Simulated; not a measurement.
# LiF with a Li vacancy: spectral function in the small cell's zone

Aim: the bands of LiF with a Li vacancy unfolded onto the small cell's zone, to see what the defect does to them.

Method: DFT, r2SCAN, plane-wave PAW, default files, scalar-relativistic.

Most raw output is cut from this account.

### Step 1. The host crystal

Symmetry: Fm-3m, No. 225, cubic system. The conventional cell has a = 4.028 Å, b = 4.028 Å, c = 4.028 Å, α = 90.00°, β = 90.00°, γ = 90.00°. F has 6 Li at 2.01 Å nearest. Nearest to Li lie 6 F at 2.01 Å. Farther neighbours and most contacts between anions are not listed.

### Step 2. The host crystal

The perfect host is the reference for the supercell.

File input.yaml:

```yaml
crystal:
  lattice:
    - [0.0, 2.014, 2.014]
    - [2.014, 0.0, 2.014]
    - [2.014, 2.014, 0.0]
  atoms:
    - { symbol: F, position: [0.5, 0.5, 0.5] }
    - { symbol: Li, position: [0.0, 0.0, 0.0] }
kpoints:
  mp_grid: { grid: [10, 10, 10] }
scf:
  occupations: { method: fermi_dirac, width: 0.02 }
  n_extra_bands: 4
hamiltonian:
  xc: r2scan
  pseudopotentials: { kind: paw }
output:
  forces: true
  stress: true
```

Started as:

```
$ dft run input.yaml --threads 8 --pin off --max-ram 12288MiB --backend cpu --events-out ev --progress --plain --runs-dir out
```

It took 0.7 s on 8 threads of Arm Neoverse N1, shared host; peak memory 0.32 GiB.

This step gave:

```
free energy         : -1018.3288 eV
Fermi energy        : 5.427 eV
gap by band count   : 10.06 eV
symmetry operations : 48
pressure            : -2.062 GPa
```

At -2.1 GPa the cell is away from the equilibrium volume of this level: left free, it would shrink.

### Step 3. Relaxation

System of this step: Li11F12. The cell holds 23 atoms: 12 F and 11 Li. Its edges and angles: a = 5.696 Å, b = 5.696 Å, c = 6.369 Å, α = 77.1°, β = 77.1°, γ = 90.0°. It derives from LiF. How the cell was made: vacancy; removed: Li. Nearest the centre at fractional (0.000, 0.500, 0.000): F7 at 2.01 Å, F6 at 2.01 Å, F11 at 2.01 Å, F2 at 2.01 Å, F8 at 2.01 Å, F5 at 2.01 Å, Li22 at 2.85 Å, Li13 at 2.85 Å.

Atoms near a foreign or missing neighbour move off the ideal sites, so they are relaxed first.

File input.yaml:

```yaml
crystal:
  lattice:
    - [-4.028, 0.0, 4.028]
    - [-4.028, 0.0, -4.028]
    - [-2.014, -6.042, 0.0]
  atoms:
    - { symbol: F, position: [0.4166666667, 0.4166666667, 0.3333333333] }
    - { symbol: F, position: [0.25, 0.25, 0.0], spin: 0.3 }
    - { symbol: F, position: [0.0833333333, 0.0833333333, 0.6666666667] }
    - { symbol: F, position: [0.4166666667, 0.9166666667, 0.3333333333] }
    - { symbol: F, position: [0.25, 0.75, 0.0], spin: 0.3 }
    - { symbol: F, position: [0.0833333333, 0.5833333333, 0.6666666667], spin: 0.3 }
    - { symbol: F, position: [0.9166666667, 0.4166666667, 0.3333333333], spin: 0.3 }
    - { symbol: F, position: [0.75, 0.25, 0.0], spin: 0.3 }
    - { symbol: F, position: [0.5833333333, 0.0833333333, 0.6666666667] }
    - { symbol: F, position: [0.9166666667, 0.9166666667, 0.3333333333] }
    - { symbol: F, position: [0.75, 0.75, 0.0], spin: 0.3 }
    - { symbol: F, position: [0.5833333333, 0.5833333333, 0.6666666667] }
    - { symbol: Li, position: [0.3333333333, 0.8333333333, 0.6666666667], spin: 0.3 }
    - { symbol: Li, position: [0.1666666667, 0.6666666667, 0.3333333333], spin: 0.3 }
    - { symbol: Li, position: [0.3333333333, 0.3333333333, 0.6666666667], spin: 0.3 }
    - { symbol: Li, position: [0.1666666667, 0.1666666667, 0.3333333333], spin: 0.3 }
    - { symbol: Li, position: [0.0, 0.0, 0.0], spin: 0.3 }
    - { symbol: Li, position: [0.8333333333, 0.8333333333, 0.6666666667], spin: 0.3 }
    - { symbol: Li, position: [0.6666666667, 0.6666666667, 0.3333333333], spin: 0.3 }
    - { symbol: Li, position: [0.5, 0.5, 0.0], spin: 0.3 }
    - { symbol: Li, position: [0.8333333333, 0.3333333333, 0.6666666667], spin: 0.3 }
    - { symbol: Li, position: [0.6666666667, 0.1666666667, 0.3333333333], spin: 0.3 }
    - { symbol: Li, position: [0.5, 0.0, 0.0] }
magnetization:
  spin_polarized: true
kpoints:
  mp_grid: { grid: [4, 4, 4] }
scf:
  occupations: { method: fermi_dirac, width: 0.02 }
  n_extra_bands: 17
hamiltonian:
  xc: r2scan
  pseudopotentials: { kind: paw }
output:
  forces: true
relax:
  f_tol: 0.04
  max_steps: 40
```

Run time: 2.9 min. Hardware: 8 threads; peak memory 1.9 GiB; 22 min of CPU time.

Relaxation path:

| step | energy less that of the first step (eV) | largest force component (eV/Å) |
| --- | --- | --- |
| 1 | 0.0000 | 0.5959 |
| 2 | -0.1598 | 0.2502 |
| 3 | -0.2034 | 0.0586 |
| 4 | -0.2071 | 0.0565 |
| 5 | -0.2095 | 0.0068 |

The run keeps the 4 symmetry operations that it works with, so distortions that break them were not tested.

The atoms that moved most (Å):

| atom | dx | dy | dz | length |
| --- | --- | --- | --- | --- |
| F7 | -0.013 | -0.103 | 0.000 | 0.104 |
| F6 | 0.013 | 0.103 | 0.000 | 0.104 |
| Li21 | -0.038 | -0.081 | 0.000 | 0.089 |
| Li14 | 0.038 | 0.081 | 0.000 | 0.089 |
| F5 | -0.085 | 0.015 | 0.000 | 0.086 |
| F8 | 0.085 | -0.015 | 0.000 | 0.086 |
| F11 | 0.000 | 0.000 | -0.082 | 0.082 |
| F2 | 0.000 | 0.000 | 0.082 | 0.082 |

Final coordinates:

```cif
data_structure
_symmetry_space_group_name_H-M 'P 1'
_symmetry_Int_Tables_number 1
_cell_length_a 5.6965
_cell_length_b 5.6965
_cell_length_c 6.3688
_cell_angle_alpha 77.079
_cell_angle_beta 77.079
_cell_angle_gamma 90.000
_cell_volume 196.06
loop_
_atom_site_label
_atom_site_type_symbol
_atom_site_fract_x
_atom_site_fract_y
_atom_site_fract_z
_atom_site_occupancy
F1 F 0.41780 0.41712 0.33105 1
F2 F 0.26020 0.23980 0.00000 1
F3 F 0.08288 0.08220 0.66895 1
F4 F 0.41593 0.91593 0.33555 1
F5 F 0.26111 0.76111 0.99754 1
F6 F 0.08600 0.58600 0.64955 1
F7 F 0.91400 0.41400 0.35045 1
F8 F 0.73889 0.23889 0.00246 1
F9 F 0.58407 0.08407 0.66445 1
F10 F 0.91712 0.91780 0.33105 1
F11 F 0.73980 0.76020 0.00000 1
F12 F 0.58220 0.58288 0.66895 1
Li13 Li 0.32869 0.82869 0.66914 1
Li14 Li 0.16527 0.66527 0.31995 1
Li15 Li 0.32764 0.33625 0.67181 1
Li16 Li 0.16375 0.17236 0.32819 1
Li17 Li 0.00000 0.00000 0.00000 1
Li18 Li 0.83625 0.82764 0.67181 1
Li19 Li 0.67236 0.66375 0.32819 1
Li20 Li 0.50000 0.50000 0.00000 1
Li21 Li 0.83473 0.33473 0.68005 1
Li22 Li 0.67131 0.17131 0.33086 1
Li23 Li 0.50000 0.00000 0.00000 1
```

Numbers from this step:

| Quantity | Value |
| --- | --- |
| free energy | -12007.4739 eV |
| energy at zero smearing | -12007.4655 eV |
| smearing term TS | 0.01694 eV |
| Fermi energy | -0.02842 eV |
| magnetization | 1.0000 μB |
| absolute magnetization | 1.085 μB |
| symmetry operations | 4 |

The relaxation ends 9.1 meV an atom lower, with a largest force component of 0.0068 eV/Å.

### Step 4. Effective bands

The supercell folds the bands of 12 small cells together. Projecting each state on the small cell's wave vectors undoes that and gives the initial-state part of what angle-resolved photoemission maps, without matrix elements.

File input.yaml:

```yaml
crystal:
  lattice:
    - [-4.028, 0.0, 4.028]
    - [-4.028, 0.0, -4.028]
    - [-2.014, -6.042, 0.0]
  atoms:
    - { symbol: F, position: [0.4177988486, 0.4171226714, 0.3310549854] }
    - { symbol: F, position: [0.2602038872, 0.2397961128, 0.0], spin: 0.3 }
    - { symbol: F, position: [0.0828773286, 0.0822011514, 0.6689450146] }
    - { symbol: F, position: [0.4159323163, 0.9159323163, 0.3355506234] }
    - { symbol: F, position: [0.2611088145, 0.7611088145, -0.0024649073], spin: 0.3 }
    - { symbol: F, position: [0.0860017142, 0.5860017142, 0.6495480055], spin: 0.3 }
    - { symbol: F, position: [0.9139982858, 0.4139982858, 0.3504519945], spin: 0.3 }
    - { symbol: F, position: [0.7388911855, 0.2388911855, 0.0024649073], spin: 0.3 }
    - { symbol: F, position: [0.5840676837, 0.0840676837, 0.6644493766] }
    - { symbol: F, position: [0.9171226714, 0.9177988486, 0.3310549854] }
    - { symbol: F, position: [0.7397961128, 0.7602038872, 0.0], spin: 0.3 }
    - { symbol: F, position: [0.5822011514, 0.5828773286, 0.6689450146] }
    - { symbol: Li, position: [0.3286908324, 0.8286908324, 0.6691427087], spin: 0.3 }
    - { symbol: Li, position: [0.1652748547, 0.6652748547, 0.3199473041], spin: 0.3 }
    - { symbol: Li, position: [0.3276427133, 0.336251872, 0.671809339], spin: 0.3 }
    - { symbol: Li, position: [0.163748128, 0.1723572867, 0.328190661], spin: 0.3 }
    - { symbol: Li, position: [0.0, 0.0, 0.0], spin: 0.3 }
    - { symbol: Li, position: [0.836251872, 0.8276427133, 0.671809339], spin: 0.3 }
    - { symbol: Li, position: [0.6723572867, 0.663748128, 0.328190661], spin: 0.3 }
    - { symbol: Li, position: [0.5, 0.5, 0.0], spin: 0.3 }
    - { symbol: Li, position: [0.8347251453, 0.3347251453, 0.6800526959], spin: 0.3 }
    - { symbol: Li, position: [0.6713091676, 0.1713091676, 0.3308572913], spin: 0.3 }
    - { symbol: Li, position: [0.5, 0.0, 0.0] }
magnetization:
  spin_polarized: true
kpoints:
  mp_grid: { grid: [4, 4, 4] }
scf:
  occupations: { method: fermi_dirac, width: 0.02 }
  n_extra_bands: 17
hamiltonian:
  xc: r2scan
  pseudopotentials: { kind: paw }
output:
  forces: true
  stress: true
  dos:
    projected:
      site_lists:
        F: [0, 1, 2, 3, 4, 5, 6, 7, 8, 9, 10, 11]
        Li: [12, 13, 14, 15, 16, 17, 18, 19, 20, 21, 22]
    de: 0.05
    e_range: [-30, 12]
    method: { smearing: { sigma: 0.1, scheme: gaussian } }
  eigenstates:
    kpoints:
      - [0.0, 0.0, 0.0]
      - [0.0, 0.0, -0.15]
      - [0.0, 0.0, -0.3]
      - [0.0, 0.0, -0.45]
      - [0.0, 0.0, 0.4]
      - [0.0, 0.0, 0.25]
      # [... 33 more points ...]
      - [-0.25, -0.25, 0.375]
      - [-0.125, -0.125, 0.4375]
    e_range: [-9.0, 7.0]
    unfold: { supercell_matrix: [[2, 0, -2], [0, -2, 0], [-1, 1, -2]] }
```

Elapsed: 81 s, on 8 threads; peak memory 1.9 GiB.

Numbers from this step:

```
Fermi energy                                   : -0.02843 eV
pressure                                       : -1.634 GPa
zero of energy                                 : Fermi level
share of occupied states in no projected shell : 0.0056 of the occupied states in the window
DOS at the Fermi level                         : 10.25 states/eV/cell
```

A(k,E), total, spin up over k along the path and E. Zero: Fermi level.

Ten even steps from '0' (0.00 eV⁻¹) to '9' (2.29 eV⁻¹), each cell a mean:
```
000000000000000000000000000000
000000000000000000000000000000
000000000000000000000000000000
000000000000000000000000000000
000000000000000000000000000000
000000000000000000000000000000
000000000000000000000000000000
000000000000000000000000000000
000000000000000000000000000000
973100000000123579754322100000
579874322334446865765677643222
002435777542344200132111333477
000132111247631000003311257511
000013333431000000000234322343
000000111000000000000000000011
000000000000000000000000000000
000000000000000000000000000000
000000000000000000000000000000
000000000000000000000000000000
000000000000000000000000000000
000000000000000000000000000000
000000000000000000000000000000
```
Columns: k along the path (Å⁻¹) from 0 to 7.00 (not evenly spaced); rows upwards: E (eV) from -8.7 to 6.7.

A(k,E), total, spin dn over k along the path and E. Zero: Fermi level.

Ten even steps from '0' (0.00 eV⁻¹) to '9' (2.63 eV⁻¹), each cell a mean:
```
000000000000000000000000000000
000000000000000000000000000000
000000000000000000000000000000
000000000000000000000000000000
000000000000000000000000000000
000000000000000000000000000000
000000000000000000000000000000
000000000000000000000000000000
110000000000000011100000000000
995310000001234699865543110000
236666444333345532343334533334
001322344432443100022100232344
000032101235420000002311246410
000002333320000000000122211233
000000010000000000000000000001
000000000000000000000000000000
000000000000000000000000000000
000000000000000000000000000000
000000000000000000000000000000
000000000000000000000000000000
000000000000000000000000000000
000000000000000000000000000000
```
Columns: k along the path (Å⁻¹) from 0 to 7.00 (not evenly spaced); rows upwards: E (eV) from -8.7 to 6.7.

Peaks of A(k,E) at the labelled points: for each region the eleven nearest the zero at most, each over 6 % of that point's highest, and the highest may be left out; weight and spread sum the levels within three half widths or 0.3 eV, so near peaks share levels. Peaks of the spectral function:

| point | weight on | E (eV) | A (1/eV) | weight near the peak | rms spread of levels (eV) |
| --- | --- | --- | --- | --- | --- |
| Γ | total | -0.12 | 6.853 | 5.812 | 0.143 |
| X | total | -3 | 2.915 | 1.95 | 0.071 |
| X | total | -1.08 | 5.088 | 3.861 | 0.11 |
| U | total | -2.54 | 2.781 | 2.017 | 0.123 |
| U | total | -1.66 | 2.803 | 2.078 | 0.199 |
| U | total | -0.86 | 2.717 | 2.514 | 0.269 |
| K | total | -2.54 | 2.935 | 2.005 | 0.13 |
| K | total | -1.66 | 2.756 | 2.061 | 0.178 |
| K | total | -0.84 | 2.856 | 2.073 | 0.145 |
| L | total | -2.62 | 2.731 | 1.96 | 0.099 |
| L | total | -0.38 | 5.119 | 3.948 | 0.148 |
| W | total | -2.16 | 4.873 | 3.872 | 0.15 |
| W | total | -0.9 | 2.568 | 2.057 | 0.17 |

The DOS has structure finer than the step of the table below, so its rows give means over 2 eV, whole bins alone (the curve runs from -23.1 to 11.9 eV). Peaks (eV: height): total -20.7: 44.3, -2.4: 29.6, -0.6: 44.9; F 2p -2.4: 28.1, -0.6: 44.5; Li 2s -21.0: 2.51, -2.3: 1.22, 11.2: 1.51, 11.5: 2.58; Li 2p* -2.4: 0.229, -0.9: 0.276, 11.5: 0.237; F 2s -20.7: 43.2.

* holds the states left over by the projection beside any projected weight of its own. Table of DOS by E, zero at the Fermi level; means over each step; values in states/eV/cell:

| E (eV) | total | F 2p | Li 2s | Li 2p* | F 2s |
| --- | --- | --- | --- | --- | --- |
| -22 | 1.81 | 9.0e-4 | 0.279 | 0 | 1.53 |
| -20 | 10.2 | 0.00734 | 0.358 | 0 | 9.82 |
| -18 | 0 | 0 | 0 | 0 | 0 |
| -16 | 0 | 0 | 0 | 0 | 0 |
| -14 | 0 | 0 | 0 | 0 | 0 |
| -12 | 0 | 0 | 0 | 0 | 0 |
| -10 | 0 | 0 | 0 | 0 | 0 |
| -8 | 0 | 0 | 0 | 0 | 0 |
| -6 | 0 | 0 | 0 | 0 | 0 |
| -4 | 0.0594 | 0.0581 | 1.5e-4 | 0.00108 | 0 |
| -2 | 18.8 | 18.0 | 0.545 | 0.170 | 0.0582 |
| 0 | 17.2 | 17.0 | 0.0452 | 0.0976 | 0.00918 |
| 2 | 0 | 0 | 0 | 0 | 0 |
| 4 | 0 | 0 | 0 | 0 | 0 |
| 6 | 0 | 0 | 0 | 0 | 0 |
| 8 | 0 | 0 | 0 | 0 | 0 |
| 10 | 0.386 | 0.0139 | 0.273 | 0.00775 | 0.0919 |

Simulated valence spectra by photon energy, shown to 13 eV, since a deeper line would dwarf them at some energies; the 100 % can be that line's tail at the edge; this run's widths, added to any smearing of the DOS itself: Gaussian 0.35 eV, Lorentzian 0.2 eV plus 0.08 an eV of depth. The intensity by binding energy, zero at the Fermi level; values in % of the maximum within 13 eV:

| binding energy (eV) | 21.2 eV | 150 eV | 1253.6 eV | 1486.7 eV | 5950 eV |
| --- | --- | --- | --- | --- | --- |
| -1 | 2.45 | 2.49 | 2.77 | 2.82 | 3.79 |
| 0 | 33.3 | 33.3 | 33.5 | 33.5 | 34.0 |
| 1 | 80.3 | 80.3 | 80.8 | 80.9 | 82.6 |
| 2 | 51.2 | 51.1 | 52.6 | 52.8 | 57.6 |
| 3 | 14.3 | 14.4 | 14.9 | 15.0 | 16.7 |
| 4 | 2.07 | 2.14 | 2.63 | 2.72 | 4.39 |
| 5 | 0.891 | 0.969 | 1.51 | 1.61 | 3.46 |
| 6 | 0.508 | 0.598 | 1.21 | 1.33 | 3.41 |
| 7 | 0.331 | 0.435 | 1.14 | 1.27 | 3.66 |
| 8 | 0.234 | 0.354 | 1.17 | 1.32 | 4.10 |
| 9 | 0.174 | 0.316 | 1.28 | 1.46 | 4.72 |
| 10 | 0.135 | 0.304 | 1.45 | 1.66 | 5.56 |
| 11 | 0.108 | 0.314 | 1.70 | 1.96 | 6.69 |
| 12 | - | 0.343 | 2.06 | 2.39 | 8.24 |

Maxima picked by a test of local sharpness, so broad peaks and shoulders can be missing; peaks within 0.45 eV of a curve's cut are left out. Valence peaks, by row:

| photon energy (eV) | binding energy (eV) | height (% of the maximum within 13 eV) | main shell | its share (%) |
| --- | --- | --- | --- | --- |
| 21.2 | 2.25 | 53.63 | F 2p | 99.23 |
| 21.2 | 0.6 | 100 | F 2p | 99.91 |
| 150 | 20.75 | 21.5 | F 2s | 99.59 |
| 150 | 2.25 | 53.52 | F 2p | 99.39 |
| 150 | 0.6 | 100 | F 2p | 99.86 |
| 1254 | 20.75 | 166 | F 2s | 99.93 |
| 1254 | 2.2 | 54.76 | F 2p | 96.29 |
| 1254 | 0.6 | 100 | F 2p | 99.05 |
| 1487 | 20.75 | 193.4 | F 2s | 99.94 |
| 1487 | 2.2 | 55 | F 2p | 95.73 |
| 1487 | 0.6 | 100 | F 2p | 98.9 |
| 5950 | 20.75 | 685.1 | F 2s | 99.97 |
| 5950 | 2.2 | 59.26 | F 2p | 86.37 |
| 5950 | 0.65 | 100 | F 2p | 95.98 |

(Part 1 of 2 ends here.)

[Logs are printed without paths, hosts, clocks, repeated set-up lines and the standing remarks that a program may print on its own settings, such as how far it seeks lower states.]

[Hosts, paths, dates, database ids (printed as entryN), source tags and the programs' standing remarks are cut or masked in the printed files.]

[Maps of the electrostatic potential energy from the program leave out the sawtooth potential of an applied field or a dipole correction, so their vacuum need not be flat; work functions include it.]
